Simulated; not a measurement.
# Phonons of IrO2 (P4_2/mnm) against volume

Wanted: Grüneisen parameters and pressure coefficients of the modes of IrO2 (P4_2/mnm).

Calculated with an electronic-structure code; DFT PBEsol, scalar-relativistic, plane waves, PAW; PAW set soft_1.

**1. The structure**

It takes space group P4_2/mnm (No. 136, tetragonal). The conventional cell has a = 4.505 Å, b = 4.505 Å, c = 3.159 Å, α = 90.00°, β = 90.00°, γ = 90.00°. Nearest to O lie 3 Ir at 1.96 to 2.00 Å. Nearest to Ir lie 6 O at 1.96 to 2.00 Å. Farther neighbours and most contacts between anions are not listed.

**2. Bringing the structure to rest**

Harmonic phonons are second derivatives at a point where the forces vanish, and they are wanted at zero stress, so atoms and cell are relaxed first.

Contents of input.yaml:

```yaml
crystal:
  lattice:
    - [4.5051, 0.0, 0.0]
    - [0.0, 4.5051, 0.0]
    - [0.0, 0.0, 3.1586]
  atoms:
    - { symbol: O, position: [0.3077, 0.3077, 0.0] }
    - { symbol: O, position: [0.1923, 0.8077, 0.5] }
    - { symbol: O, position: [0.6923, 0.6923, 0.0] }
    - { symbol: O, position: [0.8077, 0.1923, 0.5] }
    - { symbol: Ir, position: [0.0, 0.0, 0.0] }
    - { symbol: Ir, position: [0.5, 0.5, 0.5] }
kpoints:
  mp_grid: { grid: [8, 8, 12] }
hamiltonian:
  xc: pbesol
  pseudopotentials: { kind: paw, paw: { folder: soft_1 }, xc_functional: pbe }
scf:
  occupations: { method: gaussian, width: 0.1 }
output:
  forces: true
  stress: true
  eigenvalues: true
relax:
  adjacent_minimum: "off"
  f_tol: 0.005
  max_steps: 80
  cell: { stress_tol: 0.05 }
```

Run with:

```console
$ dft run input.yaml --threads 4 --pin off --max-ram 16384MiB --backend cpu --events-out ev --progress --plain --runs-dir out
```

Numbers of over 12 decimals in the logs are rounded to 6 here.

What it wrote:

```text
Engine: dft, x86_64-unknown-linux-gnu
Pseudopotentials: kind: paw
Pseudopotential: O, paw, valence charge 6, recommended cutoff 420 eV (normal), soft_1/O.paw
Pseudopotential: Ir, paw, valence charge 17, recommended cutoff 420 eV (normal), soft_1/Ir.paw
Functional definition: PBEsol
  exchange = pbesol_x
  correlation = pbesol_c
Crystal: 6 atoms, lattice volume = 64.107 Å³
Basis set: ecut = 420 eV, 1243 PW (Γ), exchange–correlation on 64×64×48 points (8 copies of the dense FFT grid, shifted against one another)
Bands: 35, of which v1, the nominal top of the filled ones, is band 29 counted from 1 (28 counted from 0)
Symmetry: 16 space group operations
Space group: P42/mnm (ITA 136), of the structure as read, at distance tolerance 4.0e-5 Å
k-points: 105 of 768
Non-local potential: O, projectors of the file, l = 0: 2, l = 1: 2, l = 2: 1
Non-local potential: Ir, projectors of the file, l = 0: 3, l = 1: 2, l = 2: 2, l = 3: 1
PAW form: soft (Blöchl's): semilocal exchange-correlation on the pseudo side does not see the compensation charge
PAW frozen core: O, regenerated for the run's functional, and the local potential with it (the file was generated under x = pbe(κ = 0.804, μ = 0.219515), c = pbe(β = 0.066725))
PAW frozen core: Ir, regenerated for the run's functional, and the local potential with it (the file was generated under x = pbe(κ = 0.804, μ = 0.219515), c = pbe(β = 0.066725))
PAW one-centre angular grid: O, 110 points (default); XC on 64 Gauss nodes
PAW one-centre angular grid: Ir, 590 points (default); XC on 64 Gauss nodes
Initial density: superposition of atomic densities (chi_scale 0.1, normalization cell, long waves kept (reshape's long-wave potential 0.00 eV rms))
Initial wavefunctions: pseudopotential atomic-orbital guess
Functional: x = pbesol(κ = 0.804, μ = 0.123457), c = pbesol(β = 0.046)
SCF iter   1: F=—  HF=-25839.633522 eV  |F-HF|=—  |Δ(HF+E_count)|=         —  Δρ=9.32e-2  dr2=2.15e0  ethr=3.10e-3  ⟨swp⟩=5.6  Hψ=13862  notcnv=0  defer=1
preconditioner: auto → Kerker (q_TF=auto, 2.683 Å⁻¹)  [metal: Δε(μ)=0.021 eV  Ē_g=10.856 eV  σ=0.100 eV  W_gap=0.12  n_scr=18 (ndim 8)  ℏωp=30.1 eV  f_vac=0.000  D(μ)=2.83/eV (n_scr^D=30)]
SCF iter   2: F=—  HF=-25839.395517 eV  |F-HF|=—  |Δ(HF+E_count)|=   2.38e-1  Δρ=5.01e-2  dr2=6.27e-1  ethr=3.10e-3  ⟨swp⟩=2.0  Hψ=4980  notcnv=0  defer=70
SCF iter   3: F=—  HF=-25839.325882 eV  |F-HF|=—  |Δ(HF+E_count)|=   6.96e-2  Δρ=5.66e-3  dr2=2.14e-2  ethr=1.08e-3  ⟨swp⟩=2.0  Hψ=4748  notcnv=0  defer=115
SCF iter   4: F=—  HF=-25839.329971 eV  |F-HF|=—  |Δ(HF+E_count)|=   4.09e-3  Δρ=1.79e-3  dr2=3.31e-3  ethr=3.70e-5  ⟨swp⟩=2.1  Hψ=6049  notcnv=0  defer=113
SCF iter   5: F=—  HF=-25839.330761 eV  |F-HF|=—  |Δ(HF+E_count)|=   7.90e-4  Δρ=5.03e-4  dr2=1.91e-4  ethr=5.71e-6  ⟨swp⟩=2.0  Hψ=5072  notcnv=0  defer=113
SCF iter   6: F=—  HF=-25839.330847 eV  |F-HF|=—  |Δ(HF+E_count)|=   8.66e-5  Δρ=1.56e-4  dr2=1.92e-5  ethr=3.30e-7  ⟨swp⟩=2.0  Hψ=5093  notcnv=0  defer=113
SCF iter   7: F=—  HF=-25839.330824 eV  |F-HF|=—  |Δ(HF+E_count)|=   2.38e-5  Δρ=3.43e-5  dr2=7.21e-7  ethr=3.31e-8  ⟨swp⟩=2.1  Hψ=5125  notcnv=0  defer=113
SCF iter   8: F=-25839.330824 eV  HF=-25839.330824 eV  |F-HF|=1.30e-8  |Δ(HF+E_count)|=   4.74e-7  Δρ=7.10e-6  dr2=2.02e-8  ethr=1.72e-10  ⟨swp⟩=9.8  Hψ=14598  notcnv=0
SCF 1 converged in 8 iterations: F = -25839.330824 eV  dr2 = 2.02e-8
  greatest PAW one-centre occupation: 1.000 electrons in one spin orbital (limit 2), on the Ir atom at site 5 (counted from 0), in its partial waves of l = 0
relax step   1: F+E_penalty+E_count = -25839.33082414 eV  Δ(F+E_penalty+E_count) = +0.000e0 eV  max|allowed force component| = 1.085e-1 eV/Å  Δτ_max = 0.0000 Å  P = -4.588 GPa  Ω = 64.107 Å³  (8 SCF iters, dr2 threshold 1.00e-7 eV, accepted)
Crystal: 6 atoms, lattice volume = 63.100 Å³
Initial density: handed on by an earlier stage of this run
Initial wavefunctions: those handed on with the density
iter 1 solved again at ethr=5.18e-6 eV; its pass at ethr=3.10e-3 eV (dr2=3.00e-3 eV) is discarded
SCF iter   1: F=—  HF=-25839.351333 eV  |F-HF|=—  |Δ(HF+E_count)|=         —  Δρ=3.21e-3  dr2=3.22e-3  ethr=5.18e-6  ⟨swp⟩=2.0  Hψ=17076  notcnv=0
preconditioner: auto → LDOS  [metal: Δε(μ)=0.022 eV  Ē_g=11.199 eV  σ=0.100 eV  W_gap=0.13  n_scr=18 (ndim 8)  ℏωp=30.3 eV  f_vac=0.021  D(μ)=2.42/eV (n_scr^D=18)  β→1.0]
SCF iter   2: F=—  HF=-25839.350988 eV  |F-HF|=—  |Δ(HF+E_count)|=   3.45e-4  Δρ=1.85e-3  dr2=1.05e-3  ethr=5.18e-6  ⟨swp⟩=2.0  Hψ=5880  notcnv=0
SCF iter   3: F=—  HF=-25839.350643 eV  |F-HF|=—  |Δ(HF+E_count)|=   3.45e-4  Δρ=1.97e-4  dr2=1.52e-5  ethr=1.81e-6  ⟨swp⟩=2.0  Hψ=5799  notcnv=0
SCF iter   4: F=—  HF=-25839.350614 eV  |F-HF|=—  |Δ(HF+E_count)|=   2.88e-5  Δρ=3.71e-5  dr2=6.22e-7  ethr=2.62e-8  ⟨swp⟩=2.1  Hψ=5507  notcnv=0
SCF iter   5: F=-25839.350614 eV  HF=-25839.350614 eV  |F-HF|=5.21e-8  |Δ(HF+E_count)|=   1.04e-7  Δρ=1.30e-5  dr2=7.29e-8  ethr=1.03e-9  ⟨swp⟩=5.0  Hψ=14200  notcnv=0
SCF 2 converged in 5 iterations: F = -25839.350614 eV  dr2 = 7.29e-8
relax step   2: F+E_penalty+E_count = -25839.35061408 eV  Δ(F+E_penalty+E_count) = -1.979e-2 eV  max|allowed force component| = 1.945e-2 eV/Å  Δτ_max = 0.0066 Å  P = -0.188 GPa  Ω = 63.100 Å³  energy of the carried Pulay correction = +3.159e-3 eV  (5 SCF iters, dr2 threshold 6.00e-7 eV, accepted)
Crystal: 6 atoms, lattice volume = 63.071 Å³
iter 1 solved again at ethr=2.84e-8 eV; its pass at ethr=3.10e-3 eV (dr2=1.65e-5 eV) is discarded
SCF iter   1: F=—  HF=-25839.350860 eV  |F-HF|=—  |Δ(HF+E_count)|=         —  Δρ=2.66e-4  dr2=2.09e-5  ethr=2.84e-8  ⟨swp⟩=3.0  Hψ=17099  notcnv=0
preconditioner: auto → LDOS  [metal: Δε(μ)=0.017 eV  Ē_g=11.207 eV  σ=0.100 eV  W_gap=0.10  n_scr=18 (ndim 8)  ℏωp=30.3 eV  f_vac=0.023  D(μ)=2.41/eV (n_scr^D=18)  β→1.0]
SCF iter   2: F=—  HF=-25839.350827 eV  |F-HF|=—  |Δ(HF+E_count)|=   3.31e-5  Δρ=1.20e-4  dr2=5.76e-6  ethr=2.84e-8  ⟨swp⟩=2.0  Hψ=6516  notcnv=0
SCF iter   3: F=-25839.350825 eV  HF=-25839.350825 eV  |F-HF|=6.05e-8  |Δ(HF+E_count)|=   2.27e-6  Δρ=1.83e-5  dr2=1.08e-7  ethr=1.03e-9  ⟨swp⟩=3.5  Hψ=16789  notcnv=0
SCF 3 converged in 3 iterations: F = -25839.350825 eV  dr2 = 1.08e-7
relax step   3: F+E_penalty+E_count = -25839.35082502 eV  Δ(F+E_penalty+E_count) = -2.109e-4 eV  max|allowed force component| = 5.807e-3 eV/Å  Δτ_max = 0.0001 Å  P = +0.042 GPa  Ω = 63.071 Å³  energy of the carried Pulay correction = +3.251e-3 eV  (3 SCF iters, dr2 threshold 6.00e-7 eV, accepted)
[...]
relax step   4: F+E_penalty+E_count = -25839.35081382 eV  Δ(F+E_penalty+E_count) = +1.120e-5 eV  max|allowed force component| = 1.105e-3 eV/Å  Δτ_max = 0.0003 Å  P = +0.009 GPa  Ω = 63.076 Å³  energy of the carried Pulay correction = +3.233e-3 eV  (4 SCF iters, dr2 threshold 2.11e-9 eV, accepted)
[...]
relax step   5: F+E_penalty+E_count = -25839.34774006 eV  Δ(F+E_penalty+E_count) = +3.074e-3 eV  max|allowed force component| = 1.201e-3 eV/Å  Δτ_max = 0.0000 Å  P = -0.078 GPa  Ω = 63.076 Å³  stress off target by 7.81e-2 GPa  SCF on the basis re-selected at this cell (its energy is not comparable with the rows above)  (6 SCF iters)
[...]
relax step   6: F+E_penalty+E_count = -25839.34780027 eV  Δ(F+E_penalty+E_count) = -6.022e-5 eV  max|allowed force component| = 3.680e-5 eV/Å  Δτ_max = 0.0001 Å  P = +0.002 GPa  Ω = 63.059 Å³  energy of the carried Pulay correction = +5.579e-5 eV  (3 SCF iters, dr2 threshold 1.53e-8 eV, accepted)
iter 1 solved again at ethr=6.23e-8 eV; its pass at ethr=3.10e-3 eV (dr2=3.61e-5 eV) is discarded
SCF iter   1: F=—  HF=-25839.347727 eV  |F-HF|=—  |Δ(HF+E_count)|=         —  Δρ=3.69e-6  dr2=3.34e-9  ethr=6.23e-8  ⟨swp⟩=3.6  Hψ=23887  notcnv=0
eigensolver tolerance schedule: the retry pair's looser diagonalisation over-reported the residual by 10807.22 of it (diagonalisation noise at 0.28 of the residual, at the tolerance the schedule requests for it); recorded, not acted on — ethr = c·dr2/N_el stays at c = 1.0e-1
SCF iter   2: F=—  HF=-25839.347734 eV  |F-HF|=—  |Δ(HF+E_count)|=   7.38e-6  Δρ=2.31e-6  dr2=1.70e-9  ethr=5.76e-12  ⟨swp⟩=3.1  Hψ=9289  notcnv=0
SCF iter   3: F=—  HF=-25839.347734 eV  |F-HF|=—  |Δ(HF+E_count)|=  4.22e-10  Δρ=8.17e-7  dr2=1.89e-10  ethr=2.94e-12  ⟨swp⟩=2.0  Hψ=5473  notcnv=0
SCF iter   4: F=-25839.347734 eV  HF=-25839.347734 eV  |F-HF|=1.46e-11  |Δ(HF+E_count)|=  3.64e-12  Δρ=3.53e-7  dr2=2.22e-11  ethr=1.00e-12  ⟨swp⟩=5.0  Hψ=13425  notcnv=0
SCF 7 converged in 4 iterations: F = -25839.347734 eV  dr2 = 2.22e-11
relax step   7: F+E_penalty+E_count = -25839.34773422 eV  Δ(F+E_penalty+E_count) = +6.606e-5 eV  max|allowed force component| = 3.430e-5 eV/Å  Δτ_max = 0.0000 Å  P = +0.001 GPa  Ω = 63.059 Å³  stress off target by 1.53e-3 GPa  SCF on the basis re-selected at this cell (its energy is not comparable with the rows above)  (4 SCF iters)
basis re-selected at this cell: Δ(F+E_penalty+E_count) = +6.606e-5 eV, ΔP = -0.001 GPa vs the last step (what re-selecting the basis moved, of the pressure what is left beyond the Pulay correction that the steps carried, after the strain that the cell walked since its last selection, with what the two solves' SCF thresholds leave and, on support functions, any second-order correction that the steps lacked; it is no m [...]
SCF converged after 4 iterations
Free energy (F): -25839.347734 eV
Harris-Foulkes:  -25839.347734 eV  (|F-HF|=1.46e-11)
Internal energy: -25839.335688 eV  (E = F + TS)
E sigma→0 (E₀):  -25839.341711 eV
Entropy (-TS):   -0.012047 eV (-2.008 meV/atom)
Fermi energy:    14.666041 eV
--- Per-component energies (eV) ---
  E_band       = -453.080240
  E_kinetic    = 1746.757094
  E_local      = -4470.542668  (includes V_loc(G=0)·N_el)
  E_nonlocal   = 599.280954
  E_hartree    = 1638.204160
  E_xc         = -735.305054
  E_vxc        = -868.438848  (∫ρ·V_xc dr)
  E_paw        = -18886.550155  (= ΣΔE_a)
  E_vpaw       = -736.549158  (= ΣTr[D̂ρ^β])
  E_aug_tail   = 0.004079  (compensation charges beyond the density's cutoff)
  E_ewald      = -5731.855944
  E_core_change = 0.671848  (= ΣΔE_core)
  E_smearing   = -0.012047  (= −TS)
  E_closure    = 0.000000  (closes the sum)
  Σ components = -25839.347734   (vs F -25839.347734, Δ=0.00e0)
--- Forces (eV/Å), atoms counted from 1 ---
  atom   1  O     -0.00003430    -0.00003430     0.00000000
  atom   2  O      0.00003430    -0.00003430     0.00000000
  atom   3  O      0.00003430     0.00003430     0.00000000
  atom   4  O     -0.00003430     0.00003430     0.00000000
  atom   5  Ir     0.00000000     0.00000000     0.00000000
  atom   6  Ir     0.00000000     0.00000000     0.00000000
  max |Σ_I F_I| component: 8.67e-18 eV/Å
--- Stress (GPa, compression-positive) ---
        0.000549       0.000000       0.000000
        0.000000       0.000549       0.000000
        0.000000       0.000000       0.001531
  P = ⅓ Tr σ = 0.0009 GPa (0.009 kbar)
--- Band table (eV; the first three rows and the last of 105) ---
  k-point 0: bands = [... 25 lower, 12.1754, 12.2635, 12.2709, 12.4265, 15.5013, 15.9586, 18.8334, 18.9309, ... 2 higher]
  k-point 1: bands = [... 25 lower, 12.3296, 12.5116, 12.6729, 12.6729, 15.6707, 15.8844, 18.7220, 18.7220, ... 2 higher]
  k-point 2: bands = [... 25 lower, 12.6284, 12.7461, 13.3362, 13.3362, 15.6692, 16.1060, 18.2528, 18.2528, ... 2 higher]
  k-point 104: bands = [... 25 lower, 12.7953, 13.3903, 13.3903, 14.1692, 14.1692, 16.9406, 16.9406, 17.9657, ... 2 higher]
--- Relaxed structure (5 steps of the walk, 5 accepted, 2 SCFs on fresh bases) ---
  F+E_penalty+E_count = -25839.34773422 eV   max|allowed force component| = 3.430e-5 eV/Å   (the final SCF, on the basis selected at the relaxed cell)
  cell:  # Å, volume = 63.0590 Å³
    - [4.471593, 0, 0.0]
    - [0, 4.471593, 0.0]
    - [0.0, 0.0, 3.153716]
  atoms:
    - { symbol: O, position: [0.308789, 0.308789, 0.0] }
    - { symbol: O, position: [0.191211, 0.808789, 0.5] }
    - { symbol: O, position: [0.691211, 0.691211, 0.0] }
    - { symbol: O, position: [0.808789, 0.191211, 0.5] }
    - { symbol: Ir, position: [0, 0, 0.0] }
    - { symbol: Ir, position: [0.5, 0.5, 0.5] }
```

Elapsed: 21 s, on 4 threads of Intel Xeon Platinum 8259CL at 2.50GHz (Skylake/Cascade Lake), shared host; peak memory 0.57 GiB.

This run has no spin polarisation, although Ir can carry a moment.

Relaxation path:

```csv
step,energy less that of the first step (eV),largest force component (eV/Å),pressure (GPa),volume (Å³)
1,0.0000,0.1085,-4.59,64.11
2,-0.0198,0.0194,-0.19,63.10
3,-0.0200,0.0058,0.04,63.07
4,-0.0200,0.0011,0.01,63.08
5*,-0.0169,0.0012,-0.08,63.08
6,-0.0170,0.0000,0.00,63.06
7*,-0.0169,0.0000,0.00,63.06
```

Relaxation steps marked * repeat the geometry before them on a plane-wave basis chosen anew for their cell, so energy and pressure can jump there.

The run keeps the 16 symmetry operations that it works with, so distortions that break them were not tested.

| conventional cell, symmetrised | before | after | change |
| --- | --- | --- | --- |
| a (Å) | 4.505 | 4.472 | -0.7 % |
| b (Å) | 4.505 | 4.472 | -0.7 % |
| c (Å) | 3.159 | 3.154 | -0.2 % |
| volume (Å³/atom) | 10.68 | 10.51 | -1.6 % |

Final coordinates:

```cif
data_structure
_symmetry_space_group_name_H-M 'P 1'
_symmetry_Int_Tables_number 1
_cell_length_a 4.4716
_cell_length_b 4.4716
_cell_length_c 3.1537
_cell_angle_alpha 90.000
_cell_angle_beta 90.000
_cell_angle_gamma 90.000
_cell_volume 63.06
loop_
_atom_site_label
_atom_site_type_symbol
_atom_site_fract_x
_atom_site_fract_y
_atom_site_fract_z
_atom_site_occupancy
O1 O 0.30879 0.30879 0.00000 1
O2 O 0.19121 0.80879 0.50000 1
O3 O 0.69121 0.69121 0.00000 1
O4 O 0.80879 0.19121 0.50000 1
Ir5 Ir 0.00000 0.00000 0.00000 1
Ir6 Ir 0.50000 0.50000 0.50000 1
```

This step gave:

| Item | Value |
| --- | --- |
| pressure | 8.76e-4 GPa |
| volume per atom | 10.51 Å³ |
| gap on the k-mesh | 0 eV |

In this step the volume went from 10.68 to 10.51 Å³/atom.

**3. Tight relaxation**

Phonons need small forces and stress, so the relaxation is finished with tight tolerances on 8×8×12 k points.

input.yaml, the sections that differ from step 2:

```yaml
crystal:
  lattice:
    - [4.4715932713, 0.0, 0.0]
    - [0.0, 4.4715932713, 0.0]
    - [0.0, 0.0, 3.1537157818]
  atoms:
    - { symbol: O, position: [0.3087893248, 0.3087893248, 0.0] }
    - { symbol: O, position: [0.1912106752, 0.8087893248, 0.5] }
    - { symbol: O, position: [0.6912106752, 0.6912106752, 0.0] }
    - { symbol: O, position: [0.8087893248, 0.1912106752, 0.5] }
    - { symbol: Ir, position: [0.0, 0.0, 0.0] }
    - { symbol: Ir, position: [0.5, 0.5, 0.5] }
scf:
  occupations: { method: methfessel_paxton, width: 0.2 }
relax:
  adjacent_minimum: "off"
  f_tol: 0.001
  max_steps: 60
  cell: { stress_tol: 0.01 }
# kpoints, hamiltonian, output: as in step 2
```

What it wrote:

```text
[...]
Crystal: 6 atoms, lattice volume = 63.059 Å³
Basis set: ecut = 420 eV, 1243 PW (Γ), exchange–correlation on 60×60×48 points (8 copies of the dense FFT grid, shifted against one another)
Bands: 35, of which v1, the nominal top of the filled ones, is band 29 counted from 1 (28 counted from 0)
Symmetry: 16 space group operations
[...]
k-points: 105 of 768
[...]
cell:  # Å, volume = 63.0519 Å³
    - [4.471323, 0, 0.0]
    - [0, 4.471323, 0.0]
    - [0.0, 0.0, 3.153740]
  atoms:
    - { symbol: O, position: [0.308799, 0.308799, 0.0] }
    - { symbol: O, position: [0.191201, 0.808799, 0.5] }
    - { symbol: O, position: [0.691201, 0.691201, 0.0] }
    - { symbol: O, position: [0.808799, 0.191201, 0.5] }
    - { symbol: Ir, position: [0, 0, 0.0] }
    - { symbol: Ir, position: [0.5, 0.5, 0.5] }
[key lines of the parts left out:]
SCF converged after 5 iterations
Free energy (F): -25839.340022 eV
Fermi energy:    14.668935 eV
P = ⅓ Tr σ = -0.0026 GPa (-0.026 kbar)
```

The job ended after 9.5 s (4 threads; peak memory 0.54 GiB).

Little changed from the start: no atom moved by 0.005 Å and no cell edge by 0.1 %.

Numbers from this step:

```yaml
pressure: -0.002567 GPa
```

The largest force component left is 0.16 meV/Å and the pressure is -0.003 GPa, within the tolerances set. The cell now holds 10.51 Å³/atom.

(Part 1 of 3 ends here.)

[Logs are printed without paths, hosts, clocks, repeated set-up lines and the standing remarks that a program may print on its own settings, such as how far it seeks lower states.]

[Hosts, paths, dates, database ids (printed as entryN), source tags and the programs' standing remarks are cut or masked in the printed files.]
